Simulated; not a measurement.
# Gd in P-3m1, not its usual structure: parallel and opposed starts

Wanted: the moments of Gd in P-3m1, not its usual structure and the energy of each order that was tried.

Program: an electronic-structure code. Level of theory: PBE with U = 6 eV on Gd f; plane-wave spin-polarised DFT, collinear, default PAW files, self-consistent single point. Results are calculated unless marked as measured.

This is not the structure that Gd takes at ambient pressure and room temperature; it is a model or a phase of other conditions.

In doubt: warnings of the run leave room for a lower electronic state (step 3), so energies may not be the lowest and differences between runs may mislead.

### 1. The structure

Symmetry: P-3m1, No. 164, trigonal system. Conventional cell: a = 3.656 Å, b = 3.656 Å, c = 11.780 Å, α = 90.00°, β = 90.00°, γ = 120.00°. Nearest to Gd lie 12 Gd at 3.60 to 3.66 Å. Nearest to Gd lie 12 Gd at 3.64 to 3.66 Å. Nearest to Gd lie 12 Gd at 3.60 to 3.66 Å.

### 2. Order 1, typed as ferro ++++

The density is converged from the given moments; the state reached depends on that start.

All moments start parallel, the simplest order.

File input.yaml:

```yaml
crystal:
  lattice:
    - [3.6555206459, 0.0, 0.0]
    - [-1.827760323, 3.1657737434, 0.0]
    - [0.0, 0.0, 11.77960696]
  atoms:
    - { symbol: Gd, position: [0.0, 0.0, 0.0], spin: 7.0 }
    - { symbol: Gd, position: [0.0, 0.0, 0.5], spin: 7.0 }
    - { symbol: Gd, position: [0.33333333, 0.66666667, 0.24808348], spin: 7.0 }
    - { symbol: Gd, position: [0.66666667, 0.33333333, 0.75191652], spin: 7.0 }
magnetization:
  spin_polarized: true
kpoints:
  mp_grid: { grid: [14, 14, 4] }
hamiltonian:
  xc: pbe
  hubbard: { sites: [{ species: Gd, l: f, u_eff: 6.0 }] }
scf:
  occupations: { method: fermi_dirac, width: 0.1 }
checkpoint:
  write: ground.run
  compress: false
  write_wavefunctions: false
  write_every: 100000
```

Run with:

```console
dft run input.yaml --threads 2 --pin off --max-ram 5120MiB --backend cpu --events-out ev --progress --plain --runs-dir out
```

Numbers of over 12 decimals in the logs are rounded to 6 here.

Output:

```text
Gd: projections on atomic orbitals take those of the free atom [Kr 4d10] 4f7 5s2 5p6 5d1 6s2, of charge +0.00 (hamiltonian.pseudopotentials.projection_atoms); the dataset's partial waves leave at most 2.5e-4 of an orbital's norm unspanned inside its sphere
Engine: dft, aarch64-unknown-linux-gnu
Pseudopotentials: kind: paw
Pseudopotential: Gd, paw, valence charge 18, recommended cutoff 420 eV (normal), Gd.paw
Functional definition: PBE
  parameter kappa = 0.804
  parameter beta = 0.066725
  exchange = pbe_x(kappa = kappa, mu = beta*pi^2/3)
  correlation = pbe_c(beta = beta)
Crystal: 4 atoms, lattice volume = 136.320 Å³
Basis set: ecut = 420 eV, 2631 PW (Γ)
Bands: 60, of which v1, the nominal top of the filled ones, is band 36 counted from 1 (35 counted from 0)
Symmetry: 12 space group operations
Space group: P-3m1 (ITA 164), of the structure as read, at distance tolerance 5.1e-5 Å
Magnetic group: BNS 164.85 (UNI 1315), of the structure as read, at distance tolerance 5.1e-5 Å
k-points: 88 of 784
Non-local potential: Gd, projectors of the file, l = 0: 3, l = 1: 2, l = 2: 2, l = 3: 3
PAW form: soft (Blöchl's): semilocal exchange-correlation on the pseudo side does not see the compensation charge
PAW one-centre angular grid: Gd, 590 points (default); XC on 64 Gauss nodes
Initial density: superposition of atomic densities (chi_scale 0.1, normalization cell)
Initial wavefunctions: pseudopotential atomic-orbital guess
Functional: x = pbe(κ = 0.804, μ = 0.219515), c = pbe(β = 0.066725)
SCF iter   1: F=—  HF=-37326.562775 eV  |F-HF|=—  |Δ(HF+E_count)|=         —  Δρ=5.61e-2 (↑1.43e-2 ↓5.61e-2)  dr2=2.86e0  dr2_m=1.44e0  M=29.048 μB ∫|m|=29.048 μB  β_m=0.30  ethr=3.10e-3  ⟨swp⟩=4.6  Hψ=35611  notcnv=0  defer=510
preconditioner: auto → Kerker (q_TF=auto, 2.453 Å⁻¹)  [metal: Δε(μ)=0.001 eV  Ē_g=14.278 eV  σ=0.100 eV  W_gap=0.00  n_scr=38 (ndim 8)  ℏωp=25.4 eV  f_vac=0.000  D(μ)=5.84/eV (n_scr^D=52)]
spin=Collinear: Kerker preconditioning applied to the charge; magnetization (m = ρ↑ − ρ↓) channel mixes plain (no charge-response kernel on spin).
SCF iter   2: F=—  HF=-37327.339436 eV  |F-HF|=—  |Δ(HF+E_count)|=   7.77e-1  Δρ=4.46e-2 (↑1.37e-2 ↓4.46e-2)  dr2=1.63e0  dr2_m=9.95e-1  M=29.417 μB ∫|m|=29.417 μB  β_m=0.50  ethr=3.10e-3  ⟨swp⟩=1.9  Hψ=16011  notcnv=0
SCF iter   3: F=—  HF=-37328.559910 eV  |F-HF|=—  |Δ(HF+E_count)|=    1.22e0  Δρ=6.04e-3 (↑5.44e-3 ↓6.04e-3)  dr2=2.07e-1  dr2_m=7.77e-3  M=30.357 μB ∫|m|=30.357 μB  β_m=0.54  ethr=2.27e-3  ⟨swp⟩=2.9  Hψ=22576  notcnv=0
SCF iter   4: F=—  HF=-37328.460968 eV  |F-HF|=—  |Δ(HF+E_count)|=   9.89e-2  Δρ=3.19e-3 (↑2.66e-3 ↓3.19e-3)  dr2=1.58e-2  dr2_m=7.26e-3  M=30.587 μB ∫|m|=30.587 μB  β_m=0.77  ethr=2.88e-4  ⟨swp⟩=3.3  Hψ=25947  notcnv=0
SCF iter   5: F=—  HF=-37328.489061 eV  |F-HF|=—  |Δ(HF+E_count)|=   2.81e-2  Δρ=3.29e-3 (↑1.48e-3 ↓3.29e-3)  dr2=1.33e-2  dr2_m=5.93e-3  M=30.745 μB ∫|m|=30.745 μB  β_m=0.81  ethr=2.19e-5  ⟨swp⟩=2.2  Hψ=20810  notcnv=0
SCF iter   6: F=—  HF=-37328.498510 eV  |F-HF|=—  |Δ(HF+E_count)|=   9.45e-3  Δρ=5.21e-4 (↑4.92e-4 ↓5.21e-4)  dr2=4.32e-4  dr2_m=2.62e-4  M=30.895 μB ∫|m|=30.895 μB  β_m=0.84  ethr=1.85e-5  ⟨swp⟩=2.1  Hψ=20441  notcnv=0
SCF iter   7: F=—  HF=-37328.499448 eV  |F-HF|=—  |Δ(HF+E_count)|=   9.38e-4  Δρ=3.26e-4 (↑1.46e-4 ↓3.26e-4)  dr2=1.87e-4  dr2_m=5.41e-5  M=30.955 μB ∫|m|=30.955 μB  β_m=0.83  ethr=6.00e-7  ⟨swp⟩=2.5  Hψ=20515  notcnv=0
Initial density: handed on by an earlier stage of this run
iter 1 solved again at ethr=1.49e-7 eV; its pass at ethr=1.39e-6 eV (dr2=1.08e-4 eV) is discarded
SCF iter   1: F=—  HF=-37328.499445 eV  |F-HF|=—  |Δ(HF+E_count)|=         —  Δρ=3.26e-4 (↑1.45e-4 ↓3.26e-4)  dr2=1.88e-4  dr2_m=5.43e-5  M=30.954 μB ∫|m|=30.954 μB  ethr=1.49e-7  ⟨swp⟩=2.3  Hψ=73008  notcnv=0
iteration 1: the SCF starts in the orbital order of the open f shells that the search before it chose, by its bands or by converging an SCF in each of two, with that order's moments; no other order was found more than 0.2 meV higher (one found slightly lower counts as degenerate)
preconditioner: auto → Kerker (q_TF=auto, 2.453 Å⁻¹)  [metal: Δε(μ)=0.001 eV  Ē_g=14.543 eV  σ=0.100 eV  W_gap=0.00  n_scr=38 (ndim 8)  ℏωp=25.4 eV  f_vac=0.000  D(μ)=6.02/eV (n_scr^D=52)]
spin=Collinear: Kerker preconditioning applied to the charge; magnetization (m = ρ↑ − ρ↓) channel mixes plain (no charge-response kernel on spin).
SCF iter   2: F=—  HF=-37328.501783 eV  |F-HF|=—  |Δ(HF+E_count)|=         —  Δρ=7.24e-4 (↑7.24e-4 ↓5.84e-4)  dr2=6.17e-2  dr2_m=2.17e-5  M=30.966 μB ∫|m|=30.966 μB  β_m=0.30  ethr=1.49e-7  ⟨swp⟩=3.3  Hψ=21839  notcnv=0
Mixer restart at iter 2: flushing history
SCF iter   3: F=—  HF=-37328.500388 eV  |F-HF|=—  |Δ(HF+E_count)|=   1.40e-3  Δρ=4.12e-4 (↑4.12e-4 ↓3.59e-4)  dr2=2.24e-2  dr2_m=9.13e-6  M=30.971 μB ∫|m|=30.971 μB  β_m=0.50  ethr=1.49e-7  ⟨swp⟩=2.0  Hψ=16645  notcnv=0
SCF iter   4: F=—  HF=-37328.499620 eV  |F-HF|=—  |Δ(HF+E_count)|=   7.68e-4  Δρ=9.92e-5 (↑9.92e-5 ↓8.14e-5)  dr2=1.47e-4  dr2_m=4.49e-6  M=30.981 μB ∫|m|=30.981 μB  β_m=0.51  ethr=1.49e-7  ⟨swp⟩=2.4  Hψ=17012  notcnv=0
SCF iter   5: F=—  HF=-37328.499626 eV  |F-HF|=—  |Δ(HF+E_count)|=   6.31e-6  Δρ=6.25e-5 (↑6.25e-5 ↓5.80e-5)  dr2=1.73e-5  dr2_m=2.59e-6  M=30.985 μB ∫|m|=30.985 μB  β_m=0.76  ethr=1.49e-7  ⟨swp⟩=1.1  Hψ=10577  notcnv=0
SCF iter   6: F=—  HF=-37328.499642 eV  |F-HF|=—  |Δ(HF+E_count)|=   1.60e-5  Δρ=2.59e-5 (↑2.18e-5 ↓2.59e-5)  dr2=1.10e-6  dr2_m=5.79e-7  M=30.994 μB ∫|m|=30.994 μB  β_m=0.88  ethr=2.40e-8  ⟨swp⟩=2.0  Hψ=17199  notcnv=0
SCF iter   7: F=—  HF=-37328.499647 eV  |F-HF|=—  |Δ(HF+E_count)|=   4.90e-6  Δρ=1.26e-5 (↑1.26e-5 ↓1.20e-5)  dr2=7.43e-7  dr2_m=1.47e-7  M=30.998 μB ∫|m|=30.998 μB  β_m=0.79  ethr=1.52e-9  ⟨swp⟩=3.0  Hψ=17571  notcnv=0
SCF iter   8: F=—  HF=-37328.499648 eV  |F-HF|=—  |Δ(HF+E_count)|=   7.38e-7  Δρ=7.48e-6 (↑6.33e-6 ↓7.48e-6)  dr2=7.59e-8  dr2_m=4.52e-8  M=31.000 μB ∫|m|=31.000 μB  β_m=0.86  ethr=1.03e-9  ⟨swp⟩=2.0  Hψ=16803  notcnv=0
SCF iter   9: F=-37328.499648 eV  HF=-37328.499648 eV  |F-HF|=5.59e-9  |Δ(HF+E_count)|=   4.28e-7  Δρ=2.44e-6 (↑1.90e-6 ↓2.44e-6)  dr2=3.25e-8  dr2_m=4.26e-9  M=31.001 μB ∫|m|=31.001 μB  ethr=1.05e-10  ⟨swp⟩=1.7  Hψ=30047  notcnv=0
SCF 1 converged in 9 iterations: F = -37328.499648 eV  dr2 = 3.25e-8
  greatest PAW one-centre occupation: 0.999 electrons in one spin orbital (limit 2), on the Gd atom at site 0 (counted from 0), in its partial waves of l = 0
SCF converged after 16 iterations (7 of them in the search for the orbital order of the open f shells)
Magnetization: 31.0012 μB (51.5006 up, 20.4994 down)
Absolute magnetization: 31.0012 μB (∫|ρ↑−ρ↓|, with the PAW one-centre terms)
Spin contamination: 0.0250 ħ² per cell (⟨S²⟩ above its minimum at these occupations)
Per-site moments (μB) at R_I (Å): [(7.469348, 1.486962), (7.483005, 1.502101), (7.444239, 1.486962), (7.444239, 1.486962)]
Free energy (F): -37328.499648 eV
Harris-Foulkes:  -37328.499648 eV  (|F-HF|=5.59e-9)
Internal energy: -37328.303374 eV  (E = F + TS)
E sigma→0 (E₀):  -37328.401511 eV
Entropy (-TS):   -0.196274 eV (-49.068 meV/atom)
Fermi energy:    11.935263 eV
--- Per-component energies (eV) ---
  E_band       = -264.050374
  E_kinetic    = 1615.408415
  E_local      = -8580.936330  (includes V_loc(G=0)·N_el)
  E_nonlocal   = 1141.181343
  E_hartree    = 3531.215108
  E_xc         = -934.359606
  E_vxc        = -1013.160204  (∫ρ·V_xc dr)
  E_hubbard    = 0.095048  (on-site DFT+U / exact-exchange correction)
  E_vhub       = -83.828552  (the Hubbard potential's part of the band-sum identity)
  E_paw        = -25789.608114  (= ΣΔE_a)
  E_vpaw       = -405.147214  (= ΣTr[D̂ρ^β])
  E_aug_tail   = 0.000001  (compensation charges beyond the density's cutoff)
  E_ewald      = -8311.299240
  E_smearing   = -0.196274  (= −TS)
  E_closure    = 0.000000  (closes the sum)
  Σ components = -37328.499648   (vs F -37328.499648, Δ=0.00e0)
Occupation matrices written to <dir>
```

Wall time 2.1 min (2 threads of Arm Neoverse V1, shared host); peak memory 1.4 GiB; 4 min of CPU time.

Site moment by atom:

```tsv
atom	site moment (μB)
Gd1	7.47
Gd2	7.48
Gd3	7.44
Gd4	7.44
```

The run ends ferromagnetic, with moments up to 7.48 μB.

### 3. Start 2: antiferro ++−−

Now an order with opposed moments, at the same cutoff and smearing.

input.yaml, the sections that differ from step 2:

```yaml
crystal:
  lattice:
    - [3.6555206459, 0.0, 0.0]
    - [-1.827760323, 3.1657737434, 0.0]
    - [0.0, 0.0, 11.77960696]
  atoms:
    - { symbol: Gd, position: [0.0, 0.0, 0.0], spin: 7.0 }
    - { symbol: Gd, position: [0.0, 0.0, 0.5], spin: 7.0 }
    - { symbol: Gd, position: [0.33333333, 0.66666667, 0.24808348], spin: -7.0 }
    - { symbol: Gd, position: [0.66666667, 0.33333333, 0.75191652], spin: -7.0 }
# magnetization, kpoints, hamiltonian, scf, checkpoint: as in step 2
```

Output:

```text
[...]
Crystal: 4 atoms, lattice volume = 136.320 Å³
Basis set: ecut = 420 eV, 2631 PW (Γ)
Bands: 60, of which v1, the nominal top of the filled ones, is band 36 counted from 1 (35 counted from 0)
Symmetry: 12 space group operations
[...]
k-points: 88 of 784
[...]
Starting magnetic order: compensated ferrimagnet; no operation exchanges its spin sublattices
[...]
SCF iter   1: F=—  HF=-37326.619822 eV  |F-HF|=—  |Δ(HF+E_count)|=         —  Δρ=4.11e-2 (↑4.11e-2 ↓4.10e-2)  dr2=2.80e0  dr2_m=1.46e0  M=-0.046 μB ∫|m|=29.020 μB  β_m=0.30  ethr=3.10e-3  ⟨swp⟩=5.7  Hψ=36946  notcnv=0  defer=165
[...]
SCF iter   8: F=-37328.493428 eV  HF=-37328.493428 eV  |F-HF|=9.50e-9  |Δ(HF+E_count)|=   2.47e-9  Δρ=2.94e-6 (↑2.94e-6 ↓2.64e-6)  dr2=2.85e-8  dr2_m=4.99e-9  M=0.001 μB ∫|m|=30.215 μB  ethr=1.34e-10  ⟨swp⟩=2.0  Hψ=30925  notcnv=0
SCF 1 converged in 8 iterations: F = -37328.493428 eV  dr2 = 2.85e-8
[...]
WARN: an SCF from ferromagnetic starting moments (-7.00, -7.00, -7.00, -7.00 Bohr magnetons, atom by atom) was not made, by what the run has read of turns of its moments that order reads lower: the deck asks for what bars it, or types moments that do (magnetization.spin_polarized, in the input reference, names some of the keys), or the run goes by scf.lower_state_search: light, the default, which as a rule tries one only behind a close that has lost an order of both signs, or on which an open d or half-filled 4f shell of a PAW file has lost a moment that was set nearer to Hund's than to what is left; [rest of the remark cut]
SCF converged after 15 iterations (7 of them in the search for the orbital order of the open f shells)
Magnetization: 0.0013 μB (36.0007 up, 35.9993 down)
Absolute magnetization: 30.2148 μB (∫|ρ↑−ρ↓|, with the PAW one-centre terms)
[...]
Per-site moments (μB) at R_I (Å): [(7.371616, 1.486962), (7.388869, 1.502101), (-7.377378, 1.486962), (-7.377378, 1.486962)]
Free energy (F): -37328.493428 eV
[...]
Internal energy: -37328.303185 eV  (E = F + TS)
E sigma→0 (E₀):  -37328.398307 eV
Entropy (-TS):   -0.190243 eV (-47.561 meV/atom)
Fermi energy:    11.884924 eV
[...]
Occupation matrices written to <dir>
```

Wall time 2 min (2 threads); peak memory 1.4 GiB.

Site moment by atom:

```tsv
atom	site moment (μB)
Gd1	7.37
Gd2	7.39
Gd3	-7.38
Gd4	-7.38
```

The run ends antiferromagnetic, with moments up to 7.39 μB, 1.55 meV an atom above the first run in free energy.

### 4. Order 3, typed as antiferro q=(0,1/2,0) +−+−+−+−

Wavevectors q are in fractions of the reciprocal vectors of the first cell as typed.

This order needs a doubled cell of 8 atoms.

input.yaml, the sections that differ from step 3:

```yaml
crystal:
  lattice:
    - [3.6555206459, 0.0, 0.0]
    - [-3.655520646, 6.3315474868, 0.0]
    - [0.0, 0.0, 11.77960696]
  atoms:
    - { symbol: Gd, position: [0.0, 0.0, 0.0], spin: 7.0 }
    - { symbol: Gd, position: [0.0, 0.5, 0.0], spin: -7.0 }
    - { symbol: Gd, position: [0.0, 0.0, 0.5], spin: 7.0 }
    - { symbol: Gd, position: [0.0, 0.5, 0.5], spin: -7.0 }
    - { symbol: Gd, position: [0.33333333, 0.333333335, 0.24808348], spin: 7.0 }
    - { symbol: Gd, position: [0.33333333, 0.833333335, 0.24808348], spin: -7.0 }
    - { symbol: Gd, position: [0.66666667, 0.166666665, 0.75191652], spin: 7.0 }
    - { symbol: Gd, position: [0.66666667, 0.666666665, 0.75191652], spin: -7.0 }
kpoints:
  mp_grid: { grid: [14, 7, 4] }
# magnetization, hamiltonian, scf, checkpoint: as in step 3
```

Output:

```text
Gd: projections on atomic orbitals take those of the free atom [Kr 4d10] 4f7 5s2 5p6 5d1 6s2, of charge +0.00 (hamiltonian.pseudopotentials.projection_atoms); the dataset's partial waves leave at most 2.5e-4 of an orbital's norm unspanned inside its sphere
Engine: dft, aarch64-unknown-linux-gnu
Pseudopotentials: kind: paw
Pseudopotential: Gd, paw, valence charge 18, recommended cutoff 420 eV (normal), Gd.paw
Functional definition: PBE
  parameter kappa = 0.804
  parameter beta = 0.066725
  exchange = pbe_x(kappa = kappa, mu = beta*pi^2/3)
[...]
with nothing else changed it takes a maximum of at least 5.02 GiB, with nothing to spare, and 5.52 GiB leaves up to a tenth: --max-ram 5.52GiB where that set the maximum, else more of the term that did, and with no share typed, where 5.52 GiB is over 0.88 of the host's memory or its container's limit, a share of 0.88 or more that holds the maximum too (--max-ram-frac F), where one does; The budget is ten elevenths of [...]
```

Elapsed: 18 s, on 2 threads; peak memory 1.6 GiB.

The program refused the input before any cycle.

The program's message: “Error: memory limit exceeded: the `scf loop` phase needs 5.02 GiB against the run's memory maximum of 5.00 GiB; largest carriers: wavefunctions 2.29 GiB, hubbard atomic tables 1.30 GiB, open shells' s …”

The program's reason: memory limit exceeded: the `scf loop` phase needs 5.02 GiB against the run's memory maximum of 5.00 GiB.

(Part 1 of 2 ends here.)

[Logs and program files are shortened in this print: banners, set-up blocks, solver, clock and traceback lines can be left out without a mark of their own.]

[Logs are printed without paths, hosts, clocks, repeated set-up lines and the standing remarks that a program may print on its own settings, such as how far it seeks lower states.]

[Hosts, paths, dates, database ids (printed as entryN), source tags and the programs' standing remarks are cut or masked in the printed files.]

[Where a cell is said to come from a database of computed structures, the database is the Materials Project.]
